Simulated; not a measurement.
**R-3 (COD entry) Li6TeO6, displaced supercell (156 atoms) under strain**

Aim: relax R-3 (COD entry) Li6TeO6, displaced supercell (156 atoms), then change its volume and shape to read moduli from the stress.

Program: an electronic-structure code. Level of theory: Kohn-Sham DFT, LDA, PAW (set soft_2), plane waves. Results are calculated unless marked as measured.

## 1. Starting point

The cell holds 156 atoms: 72 Li, 12 Te and 72 O. Cell: a = 15.840 Å, b = 15.840 Å, c = 6.964 Å, α = 90.0°, β = 90.0°, γ = 120.0°. It derives from Li6TeO6 (R-3, COD entry), repeated 2×2×1. R-3 (COD entry) Li6TeO6 (cell 7.92, 7.92, 6.964, 90, 90, 120), 2 x 2 x 1 conventional cells; every coordinate displaced by a Gaussian of 0.05 Å.

Limits known from the start: The levels lack spin–orbit coupling, which is large for the heavy elements here.

## 2. Single point at the start

A single point comes first, to see the forces before anything moves.

File input.yaml:

```yaml
crystal:
  lattice:
    - [15.8398, 0.0, 0.0]
    - [-7.9199, 13.71767, 0.0]
    - [0.0, 0.0, 6.9644]
  atoms:
    - { symbol: Li, position: [0.13731, 0.11898, 0.32016] }
    - { symbol: Li, position: [0.37678, 0.01138, 0.32374] }
    - { symbol: Li, position: [0.4863, 0.36737, 0.32573] }
    - { symbol: Li, position: [0.47045, 0.28344, 0.66689] }
    - { symbol: Li, position: [0.21779, 0.1822, 0.66439] }
    - { symbol: Li, position: [0.31762, 0.03269, 0.65755] }
    - { symbol: Li, position: [0.30044, 0.45096, 0.98898] }
    - { symbol: Li, position: [0.0497, 0.35549, 0.98103] }
    - { symbol: Li, position: [0.14869, 0.19745, 0.99394] }
    - { symbol: Li, position: [0.36615, 0.37792, 0.679] }
    - { symbol: Li, position: [0.11891, 0.48273, 0.66312] }
    - { symbol: Li, position: [0.01319, 0.13025, 0.66969] }
    - { symbol: Li, position: [0.19691, 0.0489, 0.00652] }
    - { symbol: Li, position: [0.44596, 0.15062, 0.00301] }
    - { symbol: Li, position: [0.34602, 0.30064, 0.00812] }
    - { symbol: Li, position: [0.03696, 0.21968, 0.35315] }
    - { symbol: Li, position: [0.28795, 0.32271, 0.35265] }
    - { symbol: Li, position: [0.18056, 0.46279, 0.3307] }
    - { symbol: Te, position: [0.99536, 0.99725, 0.99984] }
    - { symbol: Te, position: [0.32969, 0.16972, 0.3401] }
    - { symbol: Te, position: [0.16466, 0.33358, 0.65982] }
    - { symbol: O, position: [0.22818, 0.08846, 0.49754] }
    - { symbol: O, position: [0.41731, 0.13568, 0.49884] }
    - { symbol: O, position: [0.3603, 0.27401, 0.49342] }
    - { symbol: O, position: [0.04939, 0.2518, 0.82037] }
    - { symbol: O, position: [0.23876, 0.30235, 0.81505] }
    - { symbol: O, position: [0.20317, 0.45128, 0.82816] }
    - { symbol: O, position: [0.38784, 0.42356, 0.16729] }
    - { symbol: O, position: [0.07539, 0.46272, 0.16976] }
    - { symbol: O, position: [0.03028, 0.11108, 0.16157] }
    - { symbol: O, position: [0.27979, 0.41368, 0.51181] }
    - { symbol: O, position: [0.08892, 0.3689, 0.51028] }
    [... 118 atom lines left out ...]
    - { symbol: O, position: [0.60982, 0.58166, 0.84867] }
    - { symbol: O, position: [0.92502, 0.53296, 0.8411] }
    - { symbol: O, position: [0.97484, 0.89333, 0.83935] }
    - { symbol: O, position: [0.93534, 0.74122, 0.18444] }
    - { symbol: O, position: [0.75611, 0.70351, 0.1776] }
    - { symbol: O, position: [0.79371, 0.54649, 0.17206] }
kpoints:
  mp_grid: { grid: [1, 1, 2] }
hamiltonian:
  xc: lda
scf:
  occupations: { method: fermi_dirac, width: 0.05 }
output:
  forces: true
```

The run is started by

```sh
dft run input.yaml --threads 4 --pin off --max-ram 8192MiB --backend cpu --events-out ev --progress --plain --runs-dir out
```

Numbers of over 12 decimals in the logs are rounded to 6 here.

What it wrote:

```text
Engine: dft, aarch64-unknown-linux-gnu
Pseudopotentials: kind: paw
Pseudopotential: Li, paw, valence charge 3, recommended cutoff 420 eV (normal), Li.paw
Pseudopotential: Te, paw, valence charge 16, recommended cutoff 420 eV (normal), Te.paw
Pseudopotential: O, paw, valence charge 6, recommended cutoff 420 eV (normal), O.paw
[... 3 lines on functional and potentials left out ...]
Crystal: 156 atoms, lattice volume = 1513.261 Å³
Basis set: ecut = 420 eV, 29597 PW (Γ)
Bands: 576, of which v1, the nominal top of the filled ones, is band 420 counted from 1 (419 counted from 0)
Symmetry: 1 space group operations
Space group: P1 (ITA 1), of the structure as read, at distance tolerance 1.1e-4 Å
k-points: 2
[... 9 lines on functional and potentials left out ...]
Initial density: superposition of atomic densities (neutral atoms: chi_scale 0, normalization atom), corrected by the library's trained network
Initial wavefunctions: pseudopotential atomic-orbital guess
Functional: x = slater, c = lda
SCF iter   1: F=—  HF=-136531.858049 eV  |F-HF|=—  |Δ(HF+E_count)|=         —  Δρ=1.47e-2  dr2=2.75e0  ethr=1.77e-3  ⟨swp⟩=5.0  Hψ=4559  notcnv=0  defer=268
preconditioner: auto → Resta (q_TF=auto, 2.473 Å⁻¹)  ε∞=3.3  [insulator: Δε(μ)=2.486 eV  Ē_g=15.104 eV  σ=0.050 eV  W_gap=1.00  n_scr=400 (ndim 8)  ℏωp=22.9 eV  f_vac=0.097  D(μ)=0.00/eV (n_scr^D=0)  ε∞_Penn≈3.3]
SCF iter   2: F=—  HF=-136530.811467 eV  |F-HF|=—  |Δ(HF+E_count)|=    1.05e0  Δρ=4.17e-3  dr2=9.64e-2  ethr=3.27e-4  ⟨swp⟩=2.5  Hψ=1666  notcnv=0  defer=299
SCF iter   3: F=—  HF=-136530.734155 eV  |F-HF|=—  |Δ(HF+E_count)|=   7.73e-2  Δρ=1.71e-3  dr2=3.19e-2  ethr=1.15e-5  ⟨swp⟩=2.0  Hψ=1706  notcnv=0  defer=119
automatic band count: iteration 3 solves 486 bands in place of 576: the levels show a gap, and the empty bands left out lie too high to hold charge; the band table lists the bands solved (type scf.n_extra_bands for more)
SCF iter   4: F=—  HF=-136530.721011 eV  |F-HF|=—  |Δ(HF+E_count)|=   1.31e-2  Δρ=5.89e-4  dr2=4.56e-3  ethr=3.80e-6  ⟨swp⟩=2.0  Hψ=1693  notcnv=0  defer=119
SCF iter   5: F=—  HF=-136530.720244 eV  |F-HF|=—  |Δ(HF+E_count)|=   7.66e-4  Δρ=2.60e-4  dr2=9.78e-4  ethr=5.43e-7  ⟨swp⟩=2.0  Hψ=1429  notcnv=0  defer=119
SCF iter   6: F=—  HF=-136530.720087 eV  |F-HF|=—  |Δ(HF+E_count)|=   1.57e-4  Δρ=1.01e-4  dr2=1.57e-4  ethr=1.16e-7  ⟨swp⟩=2.0  Hψ=1388  notcnv=0  defer=119
SCF iter   7: F=—  HF=-136530.720062 eV  |F-HF|=—  |Δ(HF+E_count)|=   2.49e-5  Δρ=3.99e-5  dr2=2.89e-5  ethr=1.87e-8  ⟨swp⟩=2.0  Hψ=1428  notcnv=0  defer=119
SCF iter   8: F=—  HF=-136530.721670 eV  |F-HF|=—  |Δ(HF+E_count)|=   1.61e-3  Δρ=1.28e-5  dr2=3.90e-6  ethr=3.45e-9  ⟨swp⟩=2.0  Hψ=1462  notcnv=0  defer=119
SCF iter   9: F=—  HF=-136530.721672 eV  |F-HF|=—  |Δ(HF+E_count)|=   1.61e-6  Δρ=1.01e-5  dr2=1.48e-6  ethr=4.64e-10  ⟨swp⟩=2.0  Hψ=1427  notcnv=0  defer=119
SCF iter  10: F=—  HF=-136530.721672 eV  |F-HF|=—  |Δ(HF+E_count)|=   4.49e-8  Δρ=2.67e-6  dr2=1.24e-7  ethr=1.76e-10  ⟨swp⟩=2.0  Hψ=1425  notcnv=0  defer=119
SCF iter  11: F=-136530.721672 eV  HF=-136530.721672 eV  |F-HF|=5.03e-9  |Δ(HF+E_count)|=   6.70e-8  Δρ=1.38e-6  dr2=2.76e-8  ethr=1.19e-11  ⟨swp⟩=4.0  Hψ=2738  notcnv=0
SCF 1 converged in 11 iterations: F = -136530.721672 eV  dr2 = 2.76e-8
  greatest PAW one-centre occupation: 1.001 electrons in one spin orbital (limit 2), on the Te atom at site 137 (counted from 0), in its partial waves of l = 2
SCF converged after 11 iterations
Free energy (F): -136530.721672 eV
Harris-Foulkes:  -136530.721672 eV  (|F-HF|=5.03e-9)
Internal energy: -136530.721672 eV  (E = F + TS)
E sigma→0 (E₀):  -136530.721672 eV
Fermi energy:    6.241462 eV
--- Per-component energies (eV) ---
  E_band       = -10151.727226
  E_kinetic    = 16537.602000
  E_local      = -59983.082688  (includes V_loc(G=0)·N_el)
  E_nonlocal   = -2399.567375
  E_hartree    = 26481.137886
  E_xc         = -7549.545545
  E_vxc        = -9077.938991  (∫ρ·V_xc dr)
  E_paw        = -66136.671955  (= ΣΔE_a)
  E_vpaw       = -8191.204197  (= ΣTr[D̂ρ^β])
  E_aug_tail   = 0.179291  (compensation charges beyond the density's cutoff)
  E_ewald      = -43495.895568
  E_core_change = 15.122281  (= ΣΔE_core)
  E_smearing   = -0.000000  (= −TS)
  E_closure    = -0.000000  (closes the sum)
  Σ components = -136530.721672   (vs F -136530.721672, Δ=0.00e0)
--- Forces (eV/Å), atoms counted from 1 ---
  atom   1  Li    -0.71567296    -0.07672329     0.03068130
  atom   2  Li     0.12345071     0.24597787     0.05066882
  atom   3  Li     0.30633589    -0.23978708     0.12127376
  atom   4  Li    -0.22242777    -0.20379521    -0.33748245
  atom   5  Li    -0.53487151    -0.15581244    -0.14123913
  atom   6  Li     0.18645992     0.20674247    -0.02007269
  atom   7  Li    -0.24971979     0.22092690    -0.19286532
  atom   8  Li    -0.01094732    -0.32488701     0.20457535
  atom   9  Li    -0.29551850    -0.11468973    -0.14745069
  atom  10  Li    -0.28371524     0.10360350    -0.20390169
  atom  11  Li    -0.02468289     0.06220576     0.29125813
  atom  12  Li    -0.29236297     0.13870246     0.11232782
  atom  13  Li     0.24923826    -0.22272726    -0.01188725
  atom  14  Li     0.21457897    -0.01345840     0.26982532
[...]
atom 155  O     -0.03510592    -0.61281648     0.17045348
  atom 156  O      0.29535979     1.52449097     0.70076685
  max |Σ_I F_I| component: 9.91e-5 eV/Å
```

Run time: 50 s. Hardware: 4 threads of Arm Neoverse V2, shared host; peak memory 4.5 GiB.

Reading the cycles: dr2 is the Hartree energy of the density residual (eV), the measure of convergence; HF is the Harris–Foulkes estimate of the energy, which meets the free energy F at convergence.

The program notes that it cut back its work space to fit the memory limit.

The r.m.s. force at the start is 1.1 eV/Å.

## 3. Cell and atoms relaxed

The cell is relaxed with the atoms, since the starting lattice needn't suit this functional.

File input.yaml:

```yaml
crystal:
  lattice:
    - [15.8398, 0.0, 0.0]
    - [-7.9199, 13.71767, 0.0]
    - [0.0, 0.0, 6.9644]
  atoms:
    [... the 156 atom lines of step 2 ...]
kpoints:
  mp_grid: { grid: [1, 1, 2] }
hamiltonian:
  xc: lda
scf:
  occupations: { method: fermi_dirac, width: 0.05 }
output:
  forces: true
relax:
  f_tol: 0.05
  max_steps: 150
  cell: {}
```

What it wrote:

```text
[...]
Crystal: 156 atoms, lattice volume = 1513.261 Å³
Basis set: ecut = 420 eV, 29597 PW (Γ)
Bands: 576, of which v1, the nominal top of the filled ones, is band 420 counted from 1 (419 counted from 0)
Symmetry: 1 space group operations
[...]
k-points: 2
[...]
SCF iter   1: F=—  HF=-136531.858050 eV  |F-HF|=—  |Δ(HF+E_count)|=         —  Δρ=1.47e-2  dr2=2.75e0  ethr=1.77e-3  ⟨swp⟩=5.0  Hψ=4559  notcnv=0  defer=268
[...]
SCF iter  11: F=-136530.721672 eV  HF=-136530.721672 eV  |F-HF|=5.15e-9  |Δ(HF+E_count)|=   6.76e-8  Δρ=1.39e-6  dr2=2.81e-8  ethr=1.19e-11  ⟨swp⟩=3.5  Hψ=2583  notcnv=0
SCF 1 converged in 11 iterations: F = -136530.721672 eV  dr2 = 2.81e-8
[...]
relax step   1: F+E_penalty+E_count = -136530.72167159 eV  Δ(F+E_penalty+E_count) = +0.000e0 eV  max|allowed force component| = 6.630e0 eV/Å  Δτ_max = 0.0000 Å  P = -1.188 GPa  Ω = 1513.261 Å³  (11 SCF iters, dr2 threshold 1.00e-7 eV, accepted)
[...]
relax step   2: F+E_penalty+E_count = -136537.51216644 eV  Δ(F+E_penalty+E_count) = -6.790e0 eV  max|allowed force component| = 2.331e0 eV/Å  Δτ_max = 0.1605 Å  P = -1.421 GPa  Ω = 1476.210 Å³  energy of the carried Pulay correction = +1.842e-1 eV  (8 SCF iters, dr2 threshold 1.56e-5 eV, accepted)
[...]
relax step   3: F+E_penalty+E_count = -136539.40241175 eV  Δ(F+E_penalty+E_count) = -1.890e0 eV  max|allowed force component| = 1.760e-1 eV/Å  Δτ_max = 0.1287 Å  P = -0.558 GPa  Ω = 1446.803 Å³  energy of the carried Pulay correction = +3.336e-1 eV  (8 SCF iters, dr2 threshold 1.56e-5 eV, accepted)
[...]
relax step   4: F+E_penalty+E_count = -136539.47252180 eV  Δ(F+E_penalty+E_count) = -7.011e-2 eV  max|allowed force component| = 4.115e-2 eV/Å  Δτ_max = 0.0314 Å  P = -0.001 GPa  Ω = 1441.465 Å³  energy of the carried Pulay correction = +3.610e-1 eV  (8 SCF iters, dr2 threshold 1.94e-6 eV, accepted)
relax step   5: F+E_penalty+E_count = -136539.17830559 eV  Δ(F+E_penalty+E_count) = +2.942e-1 eV  max|allowed force component| = 4.115e-2 eV/Å  Δτ_max = 0.0000 Å  P = -0.319 GPa  Ω = 1441.465 Å³  stress off target by 3.32e-1 GPa  SCF on the basis re-selected at this cell (its energy is not comparable with the rows above)  (7 SCF iters)
[...]
relax step   6: F+E_penalty+E_count = -136539.21572442 eV  Δ(F+E_penalty+E_count) = -3.742e-2 eV  max|allowed force component| = 6.259e-3 eV/Å  Δτ_max = 0.0106 Å  P = +0.001 GPa  Ω = 1435.607 Å³  energy of the carried Pulay correction = +3.031e-2 eV  (7 SCF iters, dr2 threshold 2.76e-7 eV, accepted)
[...]
relax step   7: F+E_penalty+E_count = -136539.20401987 eV  Δ(F+E_penalty+E_count) = +1.170e-2 eV  max|allowed force component| = 6.343e-3 eV/Å  Δτ_max = 0.0000 Å  P = -0.014 GPa  Ω = 1435.607 Å³  stress off target by 2.49e-2 GPa  SCF on the basis re-selected at this cell (its energy is not comparable with the rows above)  (5 SCF iters)
[...]
SCF converged after 5 iterations
Free energy (F): -136539.204020 eV
[...]
Internal energy: -136539.204020 eV  (E = F + TS)
E sigma→0 (E₀):  -136539.204020 eV
Fermi energy:    6.597089 eV
[...]
--- Forces (eV/Å), atoms counted from 1 ---
  atom   1  Li    -0.00192789    -0.00225891     0.00313402
  atom   2  Li     0.00486829    -0.00154968     0.00395161
  atom   3  Li    -0.00128483     0.00343615     0.00316211
  atom   4  Li    -0.00316190    -0.00288192     0.00380052
  atom   5  Li     0.00547557    -0.00031613     0.00350179
  atom   6  Li    -0.00153595     0.00312256     0.00301858
  atom   7  Li    -0.00123033    -0.00158006     0.00461332
  atom   8  Li     0.00498943    -0.00018162     0.00420322
  atom   9  Li    -0.00078275     0.00358371     0.00415565
  atom  10  Li     0.00279533     0.00373120    -0.00395550
  atom  11  Li    -0.00346362     0.00195684    -0.00451360
  atom  12  Li     0.00130003    -0.00421545    -0.00385868
  atom  13  Li     0.00242696     0.00204489    -0.00315693
  atom  14  Li    -0.00375621     0.00074892    -0.00317455
[...]
atom 155  O     -0.00325990     0.00118277    -0.00429165
  atom 156  O      0.00160689    -0.00504705    -0.00314364
  max |Σ_I F_I| component: 7.89e-6 eV/Å
--- Stress (GPa, compression-positive) ---
       -0.024179      -0.000434      -0.002393
       -0.000435      -0.024675       0.000854
       -0.002392       0.000854       0.006959
  P = ⅓ Tr σ = -0.0140 GPa (-0.140 kbar)
--- Relaxed structure (5 steps of the walk, 5 accepted, 2 SCFs on fresh bases) ---
  F+E_penalty+E_count = -136539.20401987 eV   max|allowed force component| = 6.343e-3 eV/Å   (the final SCF, on the basis selected at the relaxed cell)
  cell:  # Å, volume = 1435.6073 Å³
    - [15.551254, -0.000254677, 0.0004116]
    - [-7.775847, 13.468017, -0.000147816]
    - [0.000180971, 2.943847474388037e-5, 6.854420]
  atoms:
    - { symbol: Li, position: [0.133355, 0.119708, 0.327574] }
    - { symbol: Li, position: [0.380245, 0.014213, 0.327653] }
    - { symbol: Li, position: [0.485821, 0.366637, 0.327649] }
    - { symbol: Li, position: [0.466716, 0.286421, 0.660950] }
[...]
- { symbol: O, position: [0.801746, 0.553533, 0.172486] }
```

Elapsed: 6.2 min, on 4 threads; peak memory 4.6 GiB; 24 min of CPU time.

The relaxation converged after 5 steps, with a largest force component of 0.0063 eV/Å.

## 4. Single point at the relaxed geometry

One more single point at the end of the walk gives the fuller output and checks the residual forces.

File input.yaml:

```yaml
crystal:
  lattice:
    - [15.55125, -0.00025, 0.00041]
    - [-7.77585, 13.46802, -0.00015]
    - [0.00018, 3.0e-05, 6.85442]
  atoms:
    - { symbol: Li, position: [0.13335, 0.11971, 0.32757] }
    - { symbol: Li, position: [0.38025, 0.01421, 0.32765] }
    - { symbol: Li, position: [0.48582, 0.36664, 0.32765] }
    - { symbol: Li, position: [0.46672, 0.28642, 0.66095] }
    - { symbol: Li, position: [0.21355, 0.18086, 0.66095] }
    - { symbol: Li, position: [0.31913, 0.03333, 0.66101] }
    [... 144 atom lines left out ...]
    - { symbol: O, position: [0.61318, 0.5822, 0.83919] }
    - { symbol: O, position: [0.91784, 0.53166, 0.83919] }
    - { symbol: O, position: [0.96847, 0.88687, 0.8391] }
    - { symbol: O, position: [0.9465, 0.7489, 0.17245] }
    - { symbol: O, position: [0.75113, 0.69828, 0.17248] }
    - { symbol: O, position: [0.80175, 0.55353, 0.17249] }
kpoints:
  mp_grid: { grid: [1, 1, 2] }
hamiltonian:
  xc: lda
scf:
  occupations: { method: fermi_dirac, width: 0.05 }
output:
  forces: true
  stress: true
  populations: true
  dos:
    method: { smearing: { sigma: 0.15 } }
    de: 0.1
    projected: { site_lists: { Li: [Li], O: [O], Te: [Te] } }
  eigenvalues: true
  write_density: true
  write_potential: true
  volumetric_format: npy
```

What it wrote:

```text
[...]
Crystal: 156 atoms, lattice volume = 1435.608 Å³
Basis set: ecut = 420 eV, 28199 PW (Γ)
Bands: 576, of which v1, the nominal top of the filled ones, is band 420 counted from 1 (419 counted from 0)
Symmetry: 1 space group operations
[...]
k-points: 2
[...]
SCF iter   1: F=—  HF=-136540.353370 eV  |F-HF|=—  |Δ(HF+E_count)|=         —  Δρ=1.52e-2  dr2=2.75e0  ethr=1.77e-3  ⟨swp⟩=5.0  Hψ=4724  notcnv=0  defer=217
[...]
SCF iter   9: F=-136539.204013 eV  HF=-136539.204013 eV  |F-HF|=4.55e-8  |Δ(HF+E_count)|=   2.07e-7  Δρ=2.34e-6  dr2=6.16e-8  ethr=1.19e-11  ⟨swp⟩=27.0  Hψ=12429  notcnv=0
SCF 1 converged in 9 iterations: F = -136539.204013 eV  dr2 = 6.16e-8
[...]
SCF converged after 9 iterations
Free energy (F): -136539.204013 eV
[...]
Internal energy: -136539.204013 eV  (E = F + TS)
E sigma→0 (E₀):  -136539.204013 eV
Fermi energy:    6.597121 eV
[...]
--- Forces (eV/Å), atoms counted from 1 ---
  atom   1  Li    -0.00152615    -0.00244502     0.00320497
  atom   2  Li     0.00399494    -0.00094019     0.00415182
  atom   3  Li    -0.00137293     0.00313130     0.00308515
  atom   4  Li    -0.00385381    -0.00292866     0.00355853
  atom   5  Li     0.00575661    -0.00059570     0.00325034
  atom   6  Li    -0.00150187     0.00311724     0.00271814
  atom   7  Li    -0.00099974    -0.00128054     0.00458244
  atom   8  Li     0.00468892    -0.00007527     0.00405376
  atom   9  Li    -0.00092728     0.00324680     0.00413229
  atom  10  Li     0.00354624     0.00357871    -0.00416928
  atom  11  Li    -0.00306022     0.00141161    -0.00492329
  atom  12  Li     0.00127087    -0.00409064    -0.00384343
  atom  13  Li     0.00210009     0.00191278    -0.00297485
  atom  14  Li    -0.00393287     0.00050514    -0.00323305
[...]
atom 155  O     -0.00241122     0.00040165    -0.00401817
  atom 156  O      0.00129568    -0.00511703    -0.00355795
  max |Σ_I F_I| component: 1.68e-4 eV/Å
--- Stress (GPa, compression-positive) ---
       -0.023983      -0.000772      -0.002728
       -0.000772      -0.024267       0.001735
       -0.002728       0.001735       0.007108
  P = ⅓ Tr σ = -0.0137 GPa (-0.137 kbar)
--- Band table (eV) ---
[...]
--- Löwdin populations: 156 sites ---
  site symbol       q [e]
     0     Li      2.2630
     1     Li      2.2630
     2     Li      2.2630
[...]
155      O      7.0484
  spilling = 0.010757 (of n_electrons = 840.000000)
```

Run time: 1.9 min. Hardware: 4 threads; peak memory 4.6 GiB.

The run gave:

```
free energy                                      : -136539.2040 eV
free energy per atom                             : -875.2513 eV/atom
SCF cycles                                       : 9
pressure                                         : -0.01371 GPa
r.m.s. force component                           : 0.00336 eV/Å
longest force                                    : 0.00968 eV/Å
Fermi energy                                     : 6.597 eV
gap (highest filled to lowest empty level) : 3.358 eV
spilling of the projection                       : 0.01076
```

(Part 1 of 2 ends here.)

[Logs are printed without paths, hosts, clocks, repeated set-up lines and the standing remarks that a program may print on its own settings, such as how far it seeks lower states.]

[Hosts, paths, dates, database ids (printed as entryN), source tags and the programs' standing remarks are cut or masked in the printed files.]
